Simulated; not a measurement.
Records of electronic-structure calculations. Some values are withheld and marked by numbers in brackets.

Optical response of a layer of CrBr2 (model structure). The cell holds 3 atoms: 2 Br and 1 Cr. Its edges and angles: a = 4.068 Å, b = 3.872 Å, c = 18.000 Å, α = 90.0°, β = 90.0°, γ = 121.7°. All I replaced by Br in a single layer of CrI2. Vacuum lies along c. The calculation used DFT, PBE+U, plane-wave PAW, default files, scalar-relativistic, independent-particle optical response without local fields (and 2 further levels or steps), with response mesh 14×14×1, line width 0.1 eV, cutoff 420 eV, Gaussian occupations, smearing width 0.02 eV, geometry relaxed, collinear spin, starting moments 0 0 3 μB in one of its runs. The gap on the path is 1.15 eV. The static polarisability along x is 1.79 Å, the onset (0.5 % absorbance, or the direct gap if higher) is [1] and the strongest absorbance peak is 8.20 eV. The peak absorbance is 12.4 %. It took 3 runs, 3.3 min in all on 4 threads of Intel Xeon Platinum 8488C (Sapphire Rapids), shared host (the runs of this entry). Values taken over the cell's volume include its vacuum. The program's warnings: optics gap not shown off mesh and structure snapped to symmetry. Excitons and phonon-assisted transitions are missing, and so are local fields. The magnetic state comes from one start and need not be the lowest.

```xyz
3
Lattice="4.0680 0.0000 0.0000 -2.0340 3.2949 0.0000 0.0000 0.0000 18.0000" Properties=species:S:1:pos:R:3
Br    0.0000    0.1162    7.5004
Br    2.0340    0.9821   10.4996
Cr    0.0000    2.1966    9.0000
```

Fill in the bracketed values.

[1] onset (0.5 % absorbance, or the direct gap if higher) (CrBr2 (model structure)): 2.50 eV. The absorbance passes 0.5 % only at 2.50 eV, 1.14 eV above the least direct gap: the lowest transitions are weak or forbidden for this polarisation, or few states take part.

[Logs are printed without paths, hosts, clocks, repeated set-up lines and the standing remarks that a program may print on its own settings, such as how far it seeks lower states.]

[Hosts, paths, dates, database ids (printed as entryN), source tags and the programs' standing remarks are cut or masked in the printed files.]
